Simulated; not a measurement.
# Optical spectrum of Pb2SO (model structure), level by level, part 2 of 2

Aim: to see which settings the spectrum of Pb2SO (model structure) depends on, and what each costs. The cell was made here by substitution or stacking, whether or not such a phase is known. It was built so: 1 of the 2 S atoms of the cell replaced by O in the Cmcm structure of PbS.

DFT, PBE, plane-wave PAW, default files, scalar-relativistic, independent-particle optical response without local fields.

So far, electronic dielectric constant ε∞, mean over x, y and z (by symmetry where fewer were run): step 3 (spectrum) 14.8.

## (6) All-electron LAPW

The same functional with all electrons and no frozen core.

This step: DFT, PBE, all-electron LAPW, scalar-relativistic, independent-particle optical response without local fields.

input.yaml reads:

```yaml
crystal:
  lattice:
    - [2.0001379452, -5.8956616211, 0.0]
    - [2.0001379452, 5.8956616211, 0.0]
    - [0.0, 0.0, 4.0628773765]
  atoms:
    - { symbol: Pb, position: [0.1458687429, 0.8541312571, 0.25] }
    - { symbol: Pb, position: [0.8719513102, 0.1280486898, 0.75] }
    - { symbol: S, position: [0.6458543586, 0.3541456414, 0.75] }
    - { symbol: O, position: [0.3363255883, 0.6636744117, 0.25] }
kpoints:
  mp_grid: { grid: [6, 6, 6] }
scf:
  occupations: { method: fixed }
hamiltonian:
  xc: pbe
  pseudopotentials: { kind: all_electron, lapw: {} }
output:
  optics:
    e_range: [0, 22]
    de: 0.05
    sigma: 0.2
    nscf_kmesh: { grid: [8, 8, 8] }
    bands: { spectra_wanted_up_to: 22 }
```

On the command line:

```
$ dft run input.yaml --threads 4 --pin off --max-ram 8192MiB --backend cpu --events-out ev --progress --plain --runs-dir out
```

Run time: 2.1 min. Hardware: 4 threads of Intel Xeon 6975P-C (Granite Rapids), shared host; peak memory 1.9 GiB; 8.2 min of CPU time.

Read-outs, printed or worked out from the files:

```
electronic dielectric constant ε∞, mean over x, y and z (by symmetry where fewer were run) : 14.97
centre of weight of the strongest loss peak in the window                                  : 14.87 eV
least direct gap on the mesh                                                               : 0.8324 eV
bands summed                                                                               : 127
spectra valid up to                                                                        : 39.00 eV
electrons in the f-sum                                                                     : 42.93
```

The sum runs over mesh points 0.21 Å⁻¹ apart with no interpolation, so peaks are partly noise of the mesh and static values carry its error.

The Im ε, E ∥ x has structure finer than the step of the table below, so its rows give means over 0.5 eV, whole bins alone (the curve runs from 0 to 22 eV). Peaks (eV: height): base run 1.25: 11.8, 3.10: 18.6; all-electron LAPW 1.15: 11.9, 2.90: 21.5, 3.50: 20.1.

The runs together, line E ∥ x. Im ε, E ∥ x against photon energy; means over each step:

```
photon energy (eV)  base run  all-electron LAPW
               0.5     0.532              0.818
               1.0      7.93               9.60
               1.5      8.09               7.54
               2.0      8.61               8.83
               2.5      12.4               10.6
               3.0      17.3               18.1
               3.5      16.1               17.6
               4.0      11.8               11.0
               4.5      8.66               8.14
               5.0      8.02               8.22
               5.5      6.22               6.69
               6.0      4.13               3.98
               6.5      2.63               2.51
               7.0      2.12               2.11
               7.5      2.05               2.14
               8.0      2.29               2.13
               8.5      2.59               2.75
               9.0      2.83               2.71
               9.5      3.06               3.13
              10.0      2.90               3.00
              10.5      2.16               2.01
              11.0      1.93               1.92
              11.5      1.70               1.76
              12.0      1.38               1.36
              12.5      1.10               1.16
              13.0     0.860              0.814
              13.5     0.722              0.693
              14.0     0.590              0.589
              14.5     0.468              0.506
              15.0     0.421              0.438
              15.5     0.389              0.369
              16.0     0.356              0.337
              16.5     0.353              0.357
              17.0     0.346              0.363
              17.5     0.389              0.373
              18.0     0.451              0.457
              18.5     0.516              0.511
              19.0     0.554              0.566
              19.5     0.618              0.592
              20.0     0.659              0.668
              20.5     0.715              0.713
              21.0     0.736              0.761
              21.5     0.639              0.594
```

ε∞ goes from 14.8 to 15.0, the least direct gap hardly moves (0.8309 to 0.8324 eV) and the centre of weight of the strongest loss peak goes from 14.8 to 14.9 eV, at 1.7 times the base run's time. This run lacks the estimate for the higher bands; the summed bands alone gave 14.7 in the other. Part of this change is the error of a sum at mesh points without interpolation, not the method.

## (7) Cost and result

Times are for 4 threads of Intel Xeon 6975P-C (Granite Rapids), shared host. Results by setting:

```
no.                                              run  electronic dielectric constant ε∞, mean over x, y and z (by symmetry where fewer were run)  centre of weight of the strongest loss peak in the window (eV)  least direct gap on the mesh (eV)     time  memory (GiB)
  1                                         spectrum                                                                                       14.80                                                           14.76                             0.8309     76 s           2.1
  2  sum at the mesh points, 8×8×8 (k not converged)                                                                                       15.02                                                           14.76                             0.8309     18 s           1.0
  3                            norm-conserving files                                                                                       14.73                                                           14.73                             0.8321  2.5 min           3.6
  4              all-electron LAPW (k not converged)                                                                                       14.97                                                           14.87                             0.8324  2.1 min           1.9
```

## (8) Summary of results

| Quantity | Value |
| --- | --- |
| electronic dielectric constant ε∞, mean over x, y and z (by symmetry where fewer were run) (independent particles) | 14.8 |
| absorption onset, first axis (α over 10⁴ cm⁻¹, or the direct gap if that lies higher) | 0.831 eV |
| main peak of Im epsilon, first axis | 3.11 eV |
| centre of weight of the strongest loss peak in the window, first axis | 14.8 eV |
| photocurrent from vertical transitions in a film 500 nm thick on a perfect mirror (two passes), AM1.5G, no front reflection, all carriers collected | 52.7 mA/cm² |

**Reading.** ε∞ moves most in “all-electron LAPW, against the summed bands alone” (+2 %, partly through the sum over k) and “sum at the mesh points, 8×8×8” (+2 %). It changes by under 1 % in “norm-conserving files”. Lines 0.2 eV wide carry a tail of absorption under the direct gap, past the threshold already at 0.67 eV. Across the runs of step 7 the electronic dielectric constant ε∞, mean over x, y and z (by symmetry where fewer were run) runs from 14.73 (norm-conserving files) to 15.02 (sum at the mesh points, 8×8×8 (k not converged)), while the wall time spans a factor of 8.3. Excitons and phonon-assisted transitions are missing, and so are local fields; PBE gaps are as a rule too small, which pulls the onset down and ε∞ up, while the missing spin-orbit coupling works the other way with such heavy atoms. In the base run ε includes the program's bounded estimate of what the bands above those summed add. Spin-orbit coupling is left out although heavy atoms are present. The cell grew by 12 % in the relaxation, which can come from the guessed start or, where layers or molecules are weakly bound, from the missing dispersion term; a larger cell lowers ε.

[Logs are printed without paths, hosts, clocks, repeated set-up lines and the standing remarks that a program may print on its own settings, such as how far it seeks lower states.]

[Hosts, paths, dates, database ids (printed as entryN), source tags and the programs' standing remarks are cut or masked in the printed files.]
